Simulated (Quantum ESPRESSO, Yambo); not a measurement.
# A GW chain in Yambo: CaF2 (Fluorite), part 3 of 3

Aim: the G0W0 gap of CaF2 (Fluorite) on PBE, step by step.

Quantum ESPRESSO 7.5 and Yambo 5.3.0; PBE and many-body steps on it, plane waves. Known limits of the many-body steps: not at the basis limit; coarse k mesh.

So far. Step 3 (Bands along the symmetry lines): The gap is 7.332 eV, as in the run before at this level. Step 4 (Empty states on the mesh, 4×4×4 mesh, 492 bands): On this mesh the gap is 7.332 eV.

**6. Screening and self-energy, 4×4×4 mesh, 492 bands, screening to 353.7 eV**

G0W0 replaces the xc potential by the self-energy, built once from these orbitals. Only a window of levels is corrected, while the sums run over the empty bands that the input names.

This step: G0W0 on PBE, plane waves, norm-conserving pseudopotentials.

The input, gw3.in:

```
HF_and_locXC
gw0
dyson
ppa
em1d
rim_cut
RandQpts= 1000000
RandGvec= 1 RL
EXXRLvcs= 72 Ry
VXCRLvcs= 288 Ry
Chimod= "HARTREE"
% BndsRnXp
 1 | 492 |
%
NGsBlkXp= 26 Ry
% LongDrXp
 1 | 1 | 1 |
%
% GbndRnge
 1 | 492 |
%
DysSolver= "n"
ExtendOut
PPAPntXp= 27.21138 eV
% QPkrange
 7 | 7 | 11 | 14 |
 1 | 1 | 11 | 14 |
%
```

Command:

```
> OMP_NUM_THREADS=1 mpirun -n 4 yambo -F gw3.in -J gw3 -C gw3 > gw3.log
```

The program printed:

```text
 Yambo, version 5.3.0

 [02] CORE Variables Setup
 =========================

  [... cell, symmetries and grids as in the set-up ...]

  [02.05] Energies & Occupations
  ==============================

  [X] === General ===
  [X] Electronic Temperature                        :  0.000000  0.000000 [eV K]
  [X] Bosonic    Temperature                        :  0.000000  0.000000 [eV K]
  [X] Finite Temperature mode                       : no
  [X] El. density                                   :  0.58914E+24 [cm-3]
  [X] Fermi Level                                   :  3.395697 [eV]

  [X] === Gaps and Widths ===
  [X] Conduction Band Min                           :  7.332238 [eV]
  [X] Valence Band Max                              :  0.000000 [eV]
  [X] Filled Bands                                  :  12
  [X] Empty Bands                                   :    13   492
  [X] Direct Gap                                    :  7.584991 [eV]
  [X] Direct Gap localized at k                     :  1
  [X] Indirect Gap                                  :  7.332238 [eV]
  [X] Indirect Gap between kpts                     :   7   1
  [X] Last valence band width                       :  0.829785 [eV]
  [X] 1st conduction band width                     :  2.070350 [eV]

 [03] Transferred momenta grid and indexing
 ==========================================

 IBZ Q-points                                      :   8
 BZ  Q-points                                      :   64

 K/Q-points units:
 rlu = crystal or reduced units; cc = cartesian coordinates; iku = interal k-units

 Q [1]          [rlu]:  0.000000  0.000000  0.000000
 Q [2]          [rlu]:  0.45732E-17  0.45732E-17  0.25000
 Q [3]          [rlu]: -0.91463E-17 -0.91463E-17 -0.50000
 Q [4]          [rlu]:  0.17148E-17  0.25000      0.25000
 Q [5]          [rlu]:  0.35773E-17  0.25000      0.50000
 Q [6]          [rlu]: -0.91463E-17  0.25000     -0.25000
 Q [7]          [rlu]: -0.34296E-17 -0.50000     -0.50000
 Q [8]          [rlu]:  0.250000 -0.500000 -0.250000

 [04] Coloumb potential Random Integration (RIM)
 ===============================================

  [04.01] RIM initialization
  ==========================

  * Diagonal components only detected *

  8 x (sBL volume)        :  0.112787 [a.u.]
  sBZ random points       :  1000000
  Points outside the sBZ  :   7968281
  RL volume               :  0.902294 [a.u.]
  Integrated volume       :  0.905885 [a.u.]

  [04.02] RIM integrals
  =====================

  Gamma point sphere radius             :  0.087640 [a.u.]
  Points outside the sphere             :   800476
  [Int_sBZ(q=0) 1/q^2]*(Vol_sBZ)^(-1/3) =:  7.776341
                                 should be <:  7.795600

  Summary of Coulomb integrals for non-metallic bands |Q|[au] RIM/Bare

  Q [1] 0.100000E-4 0.997530 * Q [2] 0.263591 1.070250
  Q [4] 0.304368 1.068537 * Q [6] 0.430442 1.029264
  Q [5] 0.504738 1.023645 * Q [3] 0.527181 1.020007
  Q [7] 0.608736 1.016961 * Q [8] 0.680588 1.014075

 [05] Dipoles
 ============

  [05.01] Setup: observables and procedures
  =========================================

 [06] Dynamic Dielectric Matrix (PPA)
 ====================================

 [WR./gw3//ndb.pp]---------------------------------------------------------------
  Brillouin Zone Q/K grids (IBZ/BZ)                :    8   64    8   64
  RL vectors                                       :   3527 [WF]
  Coulomb cutoff potential                         : none
  Electronic Temperature                           :  0.000000 [K]
  Bosonic    Temperature                           :  0.000000 [K]
  PPA    diel. fun.  energies                      : Perdew, Burke & Ernzerhof(X)+Perdew, Burke & Ernzerhof(C)
  wavefunctions                                    : Perdew, Burke & Ernzerhof(X)+Perdew, Burke & Ernzerhof(C)
  Global Gauge                                     : length
  X matrix size                                    :   645
  X band range                                     :     1   492
  X e/h energy range                               : -1.000000 -1.000000 [eV]
  X Time ordering                                  : R
  X Hxc Kernel                                     : HARTREE
  X Drude frequency                                :  0.000000  0.000000
  X poles                                          :  100.0000 [o/o]
  RL vectors in the sum                            :   3527
  [r,Vnl] included                                 : yes
  Field direction                                  :  0.577350E-5  0.577350E-5  0.577350E-5
  BZ energy Double Grid                            : no
  BZ energy DbGd points                            : 0
  BZ Q point size factor                           : -1.000000
  X Optical Averaged directions                    : none

 [07] Local Exchange-Correlation + Non-Local Fock
 ================================================

 [VXC] Plane waves :  22659
 [EXS] Plane waves :  2837

 QP @ state[ 1 ] K range:  1  1
 QP @ state[ 1 ] b range:  11  14
 QP @ state[ 2 ] K range:   7   7
 QP @ state[ 2 ] b range:  11  14

 [xc] Functional : Perdew, Burke & Ernzerhof(X)+Perdew, Burke & Ernzerhof(C)
 [xc] LIBXC used to calculate xc functional
  PP Number of Atomic Species                      :  2
  NLCC RL compoments                               :  22659
  PP Number of Atomic Species                      :  2
  NLCC RL compoments                               :  22659

 [xc] E_xc :  -14.53482 [Ha]
      E_xc :  -29.06964 [Ry]

  Local XC kind (lXC) : Perdew, Burke & Ernzerhof(X)+Perdew, Burke & Ernzerhof(C)
  Non-Local XC kind (nlXC) : Hartree-Fock

  Corrections @ K [1] :  [eV]
 <11|nlXC|11> = -30.27454 -0.52298E-17 <11|lXC|11> = -22.74376  0.18882E-15
 <12|nlXC|12> = -30.27452  0.44836E-17 <12|lXC|12> = -22.74376  0.37763E-15
 <13|nlXC|13> = -5.124454 -0.13344E-17 <13|lXC|13> = -9.285602 -0.18882E-15
 <14|nlXC|14> = -7.273026  0.10362E-17 <14|lXC|14> = -14.76295 -0.18882E-15

  Corrections @ K [7] :  [eV]
 <11|nlXC|11> = -30.05484  0.84532E-17 <11|lXC|11> = -22.57272  0.47204E-16
 <12|nlXC|12> = -30.68654 -0.10487E-16 <12|lXC|12> = -23.18222  0.18882E-15
 <13|nlXC|13> = -7.394849 -0.82610E-18 <13|lXC|13> = -13.31172 -0.11801E-16
 <14|nlXC|14> = -8.417166  0.10435E-17 <14|lXC|14> = -15.90136 -0.94408E-16

 [08] Dyson equation: Newton solver
 ==================================

  [08.01] G0W0 (W PPA)
  ====================

  [  GW  ] Bands range     :     1   492
  [GW/PPA] G damping       :  0.100000 [eV]

  QP @ state[ 1 ] K range:  1  1
  QP @ state[ 1 ] b range:  11  14
  QP @ state[ 2 ] K range:   7   7
  QP @ state[ 2 ] b range:  11  14

   Sc/G bands                                       :     1   492
   Sc/G damping                                     :  0.100000 ev
   Sc bands terminator                              : no
   Sx RL components                                 :  2837

   QP @ state[ 1 ] K range                          :  1  1
   QP @ state[ 1 ] b range                          :  11  14
   QP @ state[ 2 ] K range                          :   7   7
   QP @ state[ 2 ] b range                          :  11  14
   GF energies kind                                 : Perdew, Burke & Ernzerhof(X)+Perdew, Burke & Ernzerhof(C)
   GF WF`s kind                                     : Perdew, Burke & Ernzerhof(X)+Perdew, Burke & Ernzerhof(C)
   Xs energies kind                                 : Perdew, Burke & Ernzerhof(X)+Perdew, Burke & Ernzerhof(C)
   Xs WF`s kind                                     : Perdew, Burke & Ernzerhof(X)+Perdew, Burke & Ernzerhof(C)

 [11] Game Over & Game summary
```

This step gave:

```
G0W0 gap on the points computed              : 10.49 eV
starting gap on the mesh                     : 7.332 eV
k of the valence top                         : 0, -0.5, -0.5
k of the conduction bottom                   : 0, 0, 0
least direct G0W0 gap on the computed points : 10.81 eV
Z at the valence top                         : 0.8105
Z at the conduction bottom                   : 0.8885
```

The gap on the mesh goes from 7.33 eV to 10.49 eV, a correction of +3.16 eV.

Limits: finite bands, cutoff and mesh; coarse k mesh. v1 is the top filled band, c1 the lowest empty one. Levels before and after the correction, in eV, zero at the valence-band top of each column:

```
           conduction bottom  valence top
Kohn-Sham               7.33         0.00
     G0W0              10.49         0.00
```

```
                      level  energy (eV)
Kohn-Sham           Γ v2-v1       -0.253
Kohn-Sham              Γ c1        7.332
Kohn-Sham              Γ c2        9.190
Kohn-Sham  (0 -0.5 -0.5) v2       -0.358
Kohn-Sham  (0 -0.5 -0.5) v1        0.000
Kohn-Sham  (0 -0.5 -0.5) c1        8.145
Kohn-Sham  (0 -0.5 -0.5) c2        9.541
     G0W0           Γ v2-v1       -0.316
     G0W0              Γ c1       10.495
     G0W0              Γ c2       14.277
     G0W0  (0 -0.5 -0.5) v2       -0.404
     G0W0  (0 -0.5 -0.5) v1        0.000
     G0W0  (0 -0.5 -0.5) c1       12.523
     G0W0  (0 -0.5 -0.5) c2       14.641
```

**7. Where the time went**

Times are wall times on the hardware named with each run, good to a factor of about two.

```
                          step    time  memory (GiB)
                  ground state   4.6 s          0.23
bands along the symmetry lines   4.5 s          0.21
      empty states on the mesh    67 s          0.79
```

**8. What came out**

- PBE gap: 7.33 eV, indirect
- G0W0 gap on the mesh: 10.49 eV
- GW settings: 4×4×4 mesh, 492 bands, screening to 353.7 eV, Godby-Needs plasmon pole
- known limits: not at the basis limit; coarse k mesh

In words: G0W0 moves the gap on the mesh from 7.33 eV to 10.49 eV (+3.16 eV), with Z of 0.81 and 0.89 at the edges. Only 2 of the mesh's irreducible points were corrected, so a valley elsewhere could overtake. The dearest step here is «screening and self-energy». Bands and cutoff are finite, so the gap is not at the basis limit. The miss can reach some tenths of an eV and take either sign; the mesh is an error of its own. In the G0W0 run levels were corrected at 2 k points alone, so a gap called «on the mesh» is the least over those, and an edge elsewhere would be missed. The 4×4×4 mesh is coarse for this cell, which bears on the long-range parts of exchange and screening.

[Paths, hosts, dates, memory and timing lines, banners, echoed tables and standing remarks are left out of the program output.]

[Logs are printed without paths, hosts, clocks, repeated set-up lines and the standing remarks that a program may print on its own settings, such as how far it seeks lower states.]

[Runs of the session that timed out or met a known fault of the program may be left out.]

[Hosts, paths, dates, database ids (printed as entryN), source tags and the programs' standing remarks are cut or masked in the printed files.]
